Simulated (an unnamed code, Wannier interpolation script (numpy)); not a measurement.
# IrPt: Hall response under strain

Aim: follow the Hall conductivities of IrPt as the cell is strained.

Main program and level: unnamed code; PBE, plane waves, spinors with spin–orbit coupling; Wannier interpolation.

**1. Starting point**

Symmetry: R-3m, No. 166, trigonal system. The conventional cell has a = 2.785 Å, b = 2.785 Å, c = 13.499 Å, α = 90.00°, β = 90.00°, γ = 120.00°. Nearest to Ir lie 6 Pt at 2.77 Å and 6 Ir at 2.78 Å. Nearest to Pt lie 6 Ir at 2.77 Å and 6 Pt at 2.78 Å. Farther neighbours are not listed.

The cell is taken from the Materials Project. The cell comes from a database of computed structures and need not be a phase that has been made.

**2. The state with spin–orbit coupling, the unnamed code**

Without spin–orbit coupling the spin Hall conductivity of a non-magnetic crystal vanishes, so the run uses two-component states. It also sets the energy scale for the windows of the Wannier step. A path through the zone is solved too, as a test for the model.

File input.yaml:

```yaml
crystal:
  lattice:
    - [1.3924249017, 0.8039168918, 4.4996969227]
    - [-1.3924249017, 0.8039168918, 4.4996969227]
    - [0.0, -1.6078337837, 4.4996969227]
  atoms:
    - { symbol: Ir, position: [0.0, 0.0, 0.0] }
    - { symbol: Pt, position: [0.5, 0.5, 0.5] }
kpoints:
  mp_grid: { grid: [9, 9, 9] }
  band_path:
    path:
      - [0.0, 0.0, 0.0]
      - [0.5, 0.5, 0.5]
      - [0.8120536812, 0.1879463188, 0.5]
      - [0.5, -0.1879463188, 0.1879463188]
      - [0.5, 0.0, 0.0]
      - [0.0, 0.0, 0.0]
    npoints: 15
scf:
  occupations: { method: fermi_dirac, width: 0.05 }
  n_extra_bands: 19
  max_iter: 120
hamiltonian:
  xc: pbe
magnetization:
  noncollinear: true
  spin_orbit: true
output:
  write_bands: true
  eigenvalues: true
checkpoint:
  write: ck
```

Run with:

```
dft run input.yaml --threads 4 --pin off --max-ram 9216MiB --backend cpu --events-out ev --progress --plain --runs-dir out
```

Numbers of over 12 decimals in the logs are rounded to 6 here.

The program printed:

```text
[...]
k-point 0: bands = [... 31 lower, 22.3056, 22.4057, 22.4057, 22.9730, 22.9730, 23.8660, 23.8660, 24.4634, ... 15 higher]
  k-point 1: bands = [... 31 lower, 21.5591, 22.1507, 22.1507, 22.4736, 22.4736, 23.9709, 23.9709, 25.9133, ... 15 higher]
  k-point 2: bands = [... 31 lower, 21.0751, 21.8076, 21.8076, 22.8973, 22.8973, 23.5906, 23.5906, 27.5918, ... 15 higher]
  k-point 84: bands = [... 31 lower, 21.3044, 21.6008, 21.6008, 22.0403, 22.0403, 23.1814, 23.1814, 23.6526, ... 15 higher]
[key lines of the parts left out:]
SCF converged after 9 iterations
Magnetization: |M| = 0.0000 μB,  M = (+0.0000, +0.0000, +0.0000) μB
Free energy (F): -24524.661520 eV
Fermi energy:    23.672283 eV
```

It took 6.9 s on 4 threads of Intel Xeon Platinum 8488C (Sapphire Rapids), shared host; peak memory 0.6 GiB.

This step gave:

```yaml
fermi_energy: 23.67 eV
```

The run, held to time reversal, converged; its Fermi energy lies at 23.67 eV on this program's zero.

**3. Overlaps and projections**

The dense sums are done on a tight-binding model made from this coarse mesh. The frozen window covers the Fermi energy, where the model has to be best; the outer window reaches high to give the trial orbitals states to project on.

Trial orbitals: Ir 6s, Ir 6p, Ir 5d, Pt 6s, Pt 6p and Pt 5d (36 spinor functions). The windows are counted from the Fermi energy of the run before: outer to 40.7 eV above it, frozen to 3.0 eV.

input.yaml, the sections that differ from step 2:

```yaml
kpoints:
  mp_grid: { grid: [9, 9, 9] }
checkpoint:
  read: ck
output:
  wannier:
    kmesh: [6, 6, 6]
    projections:
      - { species: Ir, l: s, shell: 6 }
      - { species: Ir, l: p, shell: 6 }
      - { species: Ir, l: d, shell: 5 }
      - { species: Pt, l: s, shell: 6 }
      - { species: Pt, l: p, shell: 6 }
      - { species: Pt, l: d, shell: 5 }
    seedname: w
    disentanglement: { window: [13.1, 64.38], frozen_window: [13.1, 26.67] }
# crystal, scf, hamiltonian, magnetization: as in step 2
```

The program printed:

```text
[...]
Ir: the file doesn't list 6p, so it is added from the neutral free atom; the dataset's partial waves leave at most 2.8e-2 of an orbital's norm unspanned inside its sphere
Pt: the file doesn't list 6p, so it is added from the neutral free atom; the dataset's partial waves leave at most 1.5e-2 of an orbital's norm unspanned inside its sphere
[...]
k-point 0: bands = [... 31 lower, 22.3056, 22.4057, 22.4057, 22.9730, 22.9730, 23.8660, 23.8660, 24.4634, ... 15 higher]
  k-point 1: bands = [... 31 lower, 21.5591, 22.1507, 22.1507, 22.4736, 22.4736, 23.9709, 23.9709, 25.9133, ... 15 higher]
  k-point 2: bands = [... 31 lower, 21.0751, 21.8076, 21.8076, 22.8973, 22.8973, 23.5906, 23.5906, 27.5918, ... 15 higher]
  k-point 84: bands = [... 31 lower, 21.3044, 21.6008, 21.6008, 22.0403, 22.0403, 23.1814, 23.1814, 23.6526, ... 15 higher]
[key lines of the parts left out:]
SCF converged after 3 iterations
Magnetization: |M| = 0.0000 μB,  M = (+0.0000, +0.0000, +0.0000) μB
Free energy (F): -24524.661520 eV
Fermi energy:    23.672286 eV
```

Wall time 28 s (4 threads); peak memory 1.5 GiB; 81 s of CPU time.

The run wrote the overlaps, projections and energies for the next step.

**4. Berry-phase sums**

The spin Berry curvature peaks sharply where spin–orbit coupling splits states near the Fermi energy, so the sum is repeated on finer meshes, and a temperature smooths the occupation step.

A script picks the subspace from the projections, lowers the spread by a short descent, and takes spin and orbital operators from the orthonormalised projections. Pairs of states closer than 0.02 eV are damped in the spin and orbital sums (the key broadening serves the optics alone). Meshes are rounded to multiples of the Wannier mesh, and the results are averaged over the point group, which imposes its zeros and equalities. The tops of the windows are set anew from the energies on the Wannier mesh. 

File berry.in:

```
seed = w
model = projections
fermi_energy = 23.67228
temperature = 300
threads = 4
electrons = 19
meshes = 18 18 18  36 36 36  54 54 54
reduce_mesh = true
outer_window = 13.1 63.83
frozen_window = 13.1 26.67
subspace_iterations = 15
spread_steps = 150
start = atomic
broadening = 0.1
bands_file = bands.tsv
path = 0 0 0  0.5 0.5 0.5  0.81205368 0.18794632 0.5  0.5 -0.18794632 0.18794632  0.5 -0 -0  0 0 0
check_window = 1.5
```

Run with:

```
python berry.py berry.in
```

The program printed:

```text
Wannier interpolation of Berry-phase quantities

 bands 88, functions 36, k-points 216 (6 6 6), neighbours 8
 states in the outer window: 64 to 70; frozen: 20 to 24
 subspace: Omega_I = 30.3013 A^2 after 15 iterations; least singular value of the projections 7.17e-02; spread descent 150 steps; share on the trial orbitals 0.9916
 total spread 39.3792 A^2
   n      centre (A)                     spread (A^2)
   1    0.1270    0.6583   -0.1540     1.1840
   2   -0.6495    0.1615    0.1490     1.1728
   3    0.0538    0.1152    0.6950     1.2881
   4   -0.0599   -0.0615   -0.7428     1.3034
   5   -0.7225    0.0816   -0.0343     1.2651
   6    0.6650    0.1276    0.1352     1.2167
[...]
sums are averaged over 24 operations of the point group (12 with time reversal)
 Fermi level of the model for 19 electrons at 300 K: 23.6853 eV (+13 meV from the typed one)

 bands on the path within 1.5 eV of the Fermi level: miss against the run's own, r.m.s. 3.6 meV, largest 17 meV (812 levels)
 model ready after 87 s

 anomalous Hall conductivity at the Fermi level (S/cm)
   mesh            T = 0: yz          zx          xy    |  T: yz          zx          xy       seconds   points summed
   18   18   18          0.0         0.0         0.0  |         0.0         0.0         0.0       6.2      5832
   36   36   36          0.0         0.0         0.0  |         0.0         0.0         0.0       7.4      6912
   54   54   54          0.0         0.0         0.0  |         0.0         0.0         0.0      16.0     18360
 mesh 18 18 18: spin Hall z:xy x:yz y:zx     790.1    1304.4    1041.2; orbital    2631.3    3292.7    3784.7; Nernst   0.000   0.000   0.000
 mesh 36 36 36: spin Hall z:xy x:yz y:zx     748.2    1255.1    1011.0; orbital    2652.3    3312.5    3760.8; Nernst   0.000   0.000   0.000
 mesh 54 54 54: spin Hall z:xy x:yz y:zx     751.7    1242.8     991.3; orbital    2658.6    3314.5    3786.5; Nernst   0.000   0.000   0.000
 largest part removed by the averaging on the shifted mesh 18 18 18 (noise of model and mesh): ahc 9, shc 36, ohc 73

 at the Fermi level, T = 300 K: states below 18.998, density of states 2.677 /eV a cell
[...]
plasma energies xx yy zz (eV):    7.116    7.116    7.342
[...]
spin Hall conductivity ((hbar/e) S/cm); rows current, columns field
   x       -11.7        0.0        0.0
             0.0       11.7     1242.8
             0.0     -991.3        0.0
   y         0.0       11.7    -1242.8
            11.7        0.0        0.0
           991.3        0.0        0.0
   z         0.0      751.7        0.0
          -751.7        0.0        0.0
             0.0        0.0        0.0
 orbital (atom-centred) Hall conductivity ((hbar/e) S/cm); rows current, columns field
   x       -34.9        0.0        0.0
             0.0       34.9     3314.5
             0.0    -3786.5        0.0
   y         0.0       34.9    -3314.5
            34.9        0.0        0.0
          3786.5        0.0        0.0
   z         0.0     2658.6        0.0
         -2658.6        0.0        0.0
             0.0        0.0        0.0
[...]
done after 117 s
```

Wall time 2 min (4 threads); peak memory 1 GiB.

The model follows the run's bands within 1.5 eV of the Fermi energy to 3.6 meV r.m.s. and 17 meV at worst, inside the 50 and 400 meV that were set as limits.

On the meshes from coarse to fine the spin Hall component z:xy at 300 K reads 790, 748 and 752 (hbar/e) S/cm. The last step changes it by under 1 %, so at the Fermi energy the sum has settled for this model.

T = 300 K, mesh [54, 54, 54]. Table of spin Hall conductivity by shift of the Fermi energy, zero at the neutral filling; values in (hbar/e) S/cm:

```csv
shift of the Fermi energy (eV),z:xy,x:yz,y:zx
-1.50,-418,-270,-332
-1.40,-336,-365,-346
-1.30,-115,-368,-319
-1.20,1.9,-311,-253
-1.10,55.6,-261,-191
-1.00,134,-212,-119
-0.90,230,-178,-57.5
-0.80,332,-120,21.2
-0.65,530,-38.1,101
-0.55,664,26.3,142
-0.45,788,106,184
-0.35,916,272,298
-0.25,822,501,461
-0.15,617,801,667
-0.05,674,1088,880
0.00,752,1243,991
0.05,838,1384,1091
0.15,1020,1642,1257
0.25,1252,1875,1449
0.35,1484,2064,1672
0.45,1663,2158,1834
0.55,1772,2136,1885
0.65,1794,2025,1834
0.80,1786,1887,1680
0.90,1731,1854,1566
1.00,1646,1889,1551
1.10,1607,1868,1520
1.20,1512,1711,1433
1.30,1406,1481,1308
1.40,1296,1348,1231
1.50,1156,1160,1081
```

**5. The state with spin–orbit coupling, the unnamed code**

The cell is changed (volume strain -0.030, counted from the unstrained cell), and the chain is run anew.

The cell differs from the one that the last finished run ended in (a 4.778 → 4.730 Å, b 4.778 → 4.730 Å, c 4.778 → 4.730 Å).

input.yaml, the sections that differ from step 3:

```yaml
crystal:
  lattice:
    - [1.37835904, 0.79579596, 4.45424233]
    - [-1.37835904, 0.79579596, 4.45424233]
    - [0.0, -1.59159193, 4.45424233]
  atoms:
    - { symbol: Ir, position: [0.0, 0.0, 0.0] }
    - { symbol: Pt, position: [0.5, 0.5, 0.5] }
kpoints:
  mp_grid: { grid: [9, 9, 9] }
  band_path:
    path:
      - [0.0, 0.0, 0.0]
      - [0.5, 0.5, 0.5]
      - [0.8120536812, 0.1879463188, 0.5]
      - [0.5, -0.1879463186, 0.1879463188]
      - [0.4999999996, -2.0e-10, -4.0e-10]
      - [0.0, 0.0, 0.0]
    npoints: 15
output:
  write_bands: true
  eigenvalues: true
checkpoint:
  write: ck
# scf, hamiltonian, magnetization: as in step 3
```

Run with:

```
dft run input.yaml --threads 4 --pin off --max-ram 9216MiB --backend cpu --events-out ev --progress --plain --runs-dir out
```

The program printed:

```text
[...]
Crystal: 2 atoms, lattice volume = 29.315 Å³
Basis set: ecut = 420 eV, 555 PW (Γ), FFT grids on a1−a3, a2−a3, a3
Bands: 54, of which v1, the nominal top of the filled ones, is band 35 counted from 1 (34 counted from 0)
Symmetry: 12 space group operations + 12 with time reversal
[...]
k-points: 85 of 729
[...]
k-point 0: bands = [... 31 lower, 23.1864, 23.2870, 23.2870, 23.8224, 23.8224, 24.8477, 24.8477, 25.4468, ... 15 higher]
  k-point 1: bands = [... 31 lower, 22.3915, 23.0159, 23.0159, 23.3579, 23.3579, 24.9409, 24.9409, 26.9222, ... 15 higher]
  k-point 2: bands = [... 31 lower, 21.8829, 22.6544, 22.6544, 23.8029, 23.8029, 24.5343, 24.5343, 28.6583, ... 15 higher]
  k-point 84: bands = [... 31 lower, 22.1192, 22.4429, 22.4429, 22.9013, 22.9013, 24.1017, 24.1017, 24.5915, ... 15 higher]
[key lines of the parts left out:]
SCF converged after 9 iterations
Magnetization: |M| = 0.0000 μB,  M = (+0.0000, +0.0000, +0.0000) μB
Free energy (F): -24524.637499 eV
Fermi energy:    24.621212 eV
```

Wall time 6 s (4 threads); peak memory 0.66 GiB.

Numbers from this step:

```yaml
fermi_energy: 24.62 eV
```

The run, held to time reversal, converged; its Fermi energy lies at 24.62 eV on this program's zero.

**6. The Wannier set**

The Wannier step is made anew for this run.

Trial orbitals: Ir 6s, Ir 6p, Ir 5d, Pt 6s, Pt 6p and Pt 5d (36 spinor functions). The windows are counted from the Fermi energy of the run before: outer to 41.5 eV above it, frozen to 3.0 eV.

input.yaml, the sections that differ from step 5:

```yaml
kpoints:
  mp_grid: { grid: [9, 9, 9] }
checkpoint:
  read: ck
output:
  wannier:
    kmesh: [6, 6, 6]
    projections:
      - { species: Ir, l: s, shell: 6 }
      - { species: Ir, l: p, shell: 6 }
      - { species: Ir, l: d, shell: 5 }
      - { species: Pt, l: s, shell: 6 }
      - { species: Pt, l: p, shell: 6 }
      - { species: Pt, l: d, shell: 5 }
    seedname: w
    disentanglement: { window: [13.72, 66.16], frozen_window: [13.72, 27.62] }
# crystal, scf, hamiltonian, magnetization: as in step 5
```

The program printed:

```text
[...]
Crystal: 2 atoms, lattice volume = 29.315 Å³
Basis set: ecut = 420 eV, 555 PW (Γ), FFT grids on a1−a3, a2−a3, a3
Bands: 54, of which v1, the nominal top of the filled ones, is band 35 counted from 1 (34 counted from 0)
Symmetry: 12 space group operations + 12 with time reversal
[...]
k-points: 85 of 729
[...]
k-point 0: bands = [... 31 lower, 23.1864, 23.2870, 23.2870, 23.8224, 23.8224, 24.8477, 24.8477, 25.4468, ... 15 higher]
  k-point 1: bands = [... 31 lower, 22.3915, 23.0159, 23.0159, 23.3579, 23.3579, 24.9409, 24.9409, 26.9222, ... 15 higher]
  k-point 2: bands = [... 31 lower, 21.8829, 22.6544, 22.6544, 23.8029, 23.8029, 24.5343, 24.5343, 28.6583, ... 15 higher]
  k-point 84: bands = [... 31 lower, 22.1192, 22.4429, 22.4429, 22.9013, 22.9013, 24.1017, 24.1017, 24.5915, ... 15 higher]
[key lines of the parts left out:]
SCF converged after 3 iterations
Magnetization: |M| = 0.0000 μB,  M = (+0.0000, +0.0000, +0.0000) μB
Free energy (F): -24524.637499 eV
Fermi energy:    24.621219 eV
```

Run time: 27 s. Hardware: 4 threads; peak memory 1.5 GiB; 79 s of CPU time.

The run wrote the overlaps, projections and energies for the next step.

**7. Berry-phase sums**

The script again builds its own model from the overlaps and sums it.

File berry.in:

```
seed = w
model = projections
fermi_energy = 24.62121
temperature = 300
threads = 4
electrons = 19
meshes = 18 18 18  36 36 36  54 54 54
reduce_mesh = true
outer_window = 13.72 65.27
frozen_window = 13.72 27.62
subspace_iterations = 15
spread_steps = 150
start = atomic
broadening = 0.1
bands_file = bands.tsv
path = 0 0 0  0.5 0.5 0.5  0.81205368 0.18794632 0.5  0.5 -0.18794632 0.18794632  0.5 -2e-10 -4e-10  0 0 0
check_window = 1.5
```

Run with:

```
python berry.py berry.in
```

The program printed:

```text
Wannier interpolation of Berry-phase quantities

 bands 88, functions 36, k-points 216 (6 6 6), neighbours 8
 states in the outer window: 64 to 70; frozen: 20 to 24
 subspace: Omega_I = 30.1738 A^2 after 15 iterations; least singular value of the projections 6.79e-02; spread descent 150 steps; share on the trial orbitals 0.9914
 total spread 39.3843 A^2
   n      centre (A)                     spread (A^2)
   1    0.6576   -0.1843   -0.1716     1.1575
   2   -0.6857   -0.1917   -0.1884     1.1974
   3    0.0706   -0.0532    0.7385     1.2773
   4   -0.0081   -0.0675    0.7298     1.3392
   5   -0.6666   -0.1732   -0.1774     1.1771
   6    0.6889   -0.1822   -0.1831     1.2134
[...]
sums are averaged over 24 operations of the point group (12 with time reversal)
 Fermi level of the model for 19 electrons at 300 K: 24.6365 eV (+15 meV from the typed one)

 bands on the path within 1.5 eV of the Fermi level: miss against the run's own, r.m.s. 3.5 meV, largest 16 meV (740 levels)
 model ready after 78 s

 anomalous Hall conductivity at the Fermi level (S/cm)
   mesh            T = 0: yz          zx          xy    |  T: yz          zx          xy       seconds   points summed
   18   18   18          0.0         0.0         0.0  |         0.0         0.0         0.0       5.2      5832
   36   36   36          0.0         0.0         0.0  |         0.0         0.0         0.0       5.8      6912
   54   54   54          0.0         0.0         0.0  |         0.0         0.0         0.0      15.3     18360
 mesh 18 18 18: spin Hall z:xy x:yz y:zx     761.3    1265.1    1009.0; orbital    2664.8    3424.2    3955.5; Nernst   0.000   0.000   0.000
 mesh 36 36 36: spin Hall z:xy x:yz y:zx     738.4    1210.8     970.7; orbital    2683.9    3447.6    3920.5; Nernst   0.000   0.000   0.000
 mesh 54 54 54: spin Hall z:xy x:yz y:zx     736.9    1191.2     950.0; orbital    2682.1    3450.1    3937.6; Nernst   0.000   0.000   0.000
 largest part removed by the averaging on the shifted mesh 18 18 18 (noise of model and mesh): ahc 16, shc 42, ohc 80

 at the Fermi level, T = 300 K: states below 18.998, density of states 2.532 /eV a cell
[...]
plasma energies xx yy zz (eV):    7.398    7.398    7.654
[...]
spin Hall conductivity ((hbar/e) S/cm); rows current, columns field
   x       -11.9        0.0        0.0
             0.0       11.9     1191.2
             0.0     -950.0        0.0
   y         0.0       11.9    -1191.2
            11.9        0.0        0.0
           950.0        0.0        0.0
   z         0.0      736.9        0.0
          -736.9        0.0        0.0
             0.0        0.0        0.0
 orbital (atom-centred) Hall conductivity ((hbar/e) S/cm); rows current, columns field
   x       -78.6        0.0        0.0
             0.0       78.6     3450.1
             0.0    -3937.6        0.0
   y         0.0       78.6    -3450.1
            78.6        0.0        0.0
          3937.6        0.0        0.0
   z         0.0     2682.1        0.0
         -2682.1        0.0        0.0
             0.0        0.0        0.0
[...]
done after 104 s
```

The job ended after 1.7 min (4 threads; peak memory 1 GiB).

The model follows the run's bands within 1.5 eV of the Fermi energy to 3.5 meV r.m.s. and 16 meV at worst, inside the 50 and 400 meV that were set as limits.

On the meshes from coarse to fine the spin Hall component z:xy at 300 K reads 761, 738 and 737 (hbar/e) S/cm. The last step changes it by under 1 %, so at the Fermi energy the sum has settled for this model.

**8. The state with spin–orbit coupling, the unnamed code**

The cell is changed (volume strain +0.060, counted from the unstrained cell), and the chain is run anew.

The cell differs from the one that the last finished run ended in (a 4.730 → 4.872 Å, b 4.730 → 4.872 Å, c 4.730 → 4.872 Å).

input.yaml, the sections that differ from step 6:

```yaml
crystal:
  lattice:
    - [1.41973428, 0.81968397, 4.58794868]
    - [-1.41973428, 0.81968397, 4.58794868]
    - [0.0, -1.63936794, 4.58794868]
  atoms:
    - { symbol: Ir, position: [0.0, 0.0, 0.0] }
    - { symbol: Pt, position: [0.5, 0.5, 0.5] }
kpoints:
  mp_grid: { grid: [9, 9, 9] }
  band_path:
    path:
      - [0.0, 0.0, 0.0]
      - [0.5, 0.5, 0.5]
      - [0.8120536812, 0.1879463188, 0.5]
      - [0.4999999998, -0.1879463185, 0.1879463187]
      - [0.4999999999, 2.0e-10, -2.0e-10]
      - [0.0, 0.0, 0.0]
    npoints: 15
output:
  write_bands: true
  eigenvalues: true
checkpoint:
  write: ck
# scf, hamiltonian, magnetization: as in step 6
```

Run with:

```
dft run input.yaml --threads 4 --pin off --max-ram 9216MiB --backend cpu --events-out ev --progress --plain --runs-dir out
```

The program printed:

```text
[...]
Crystal: 2 atoms, lattice volume = 32.035 Å³
Basis set: ecut = 420 eV, 651 PW (Γ), FFT grids on a1−a3, a2−a3, a3
Bands: 54, of which v1, the nominal top of the filled ones, is band 35 counted from 1 (34 counted from 0)
Symmetry: 12 space group operations + 12 with time reversal
[...]
k-points: 85 of 729
[...]
k-point 0: bands = [... 31 lower, 20.6926, 20.7917, 20.7917, 21.4303, 21.4303, 22.0721, 22.0721, 22.6664, ... 15 higher]
  k-point 1: bands = [... 31 lower, 20.0388, 20.5652, 20.5652, 20.8544, 20.8544, 22.1983, 22.1983, 24.0753, ... 15 higher]
  k-point 2: bands = [... 31 lower, 19.5924, 20.2545, 20.2545, 21.2392, 21.2392, 21.8640, 21.8640, 25.6428, ... 15 higher]
  k-point 84: bands = [... 31 lower, 19.8077, 20.0567, 20.0567, 20.4622, 20.4622, 21.4968, 21.4968, 21.9355, ... 15 higher]
[key lines of the parts left out:]
SCF converged after 9 iterations
Magnetization: |M| = 0.0000 μB,  M = (+0.0000, +0.0000, +0.0000) μB
Free energy (F): -24524.571333 eV
Fermi energy:    21.936637 eV
```

The job ended after 6 s (4 threads; peak memory 0.66 GiB).

Read from the output:

```
Fermi energy : 21.94 eV
```

The run, held to time reversal, converged; its Fermi energy lies at 21.94 eV on this program's zero.

(Continued in part 2 of 2.)

[Logs and program files are shortened in this print: banners, set-up blocks, solver, clock and traceback lines can be left out without a mark of their own.]

[Logs are printed without paths, hosts, clocks, repeated set-up lines and the standing remarks that a program may print on its own settings, such as how far it seeks lower states.]

[Hosts, paths, dates, database ids (printed as entryN), source tags and the programs' standing remarks are cut or masked in the printed files.]

[Where a cell is said to come from a database of computed structures, the database is the Materials Project.]

[Lattice constants of own cells that a recipe calls measured were typed without a cited source.]
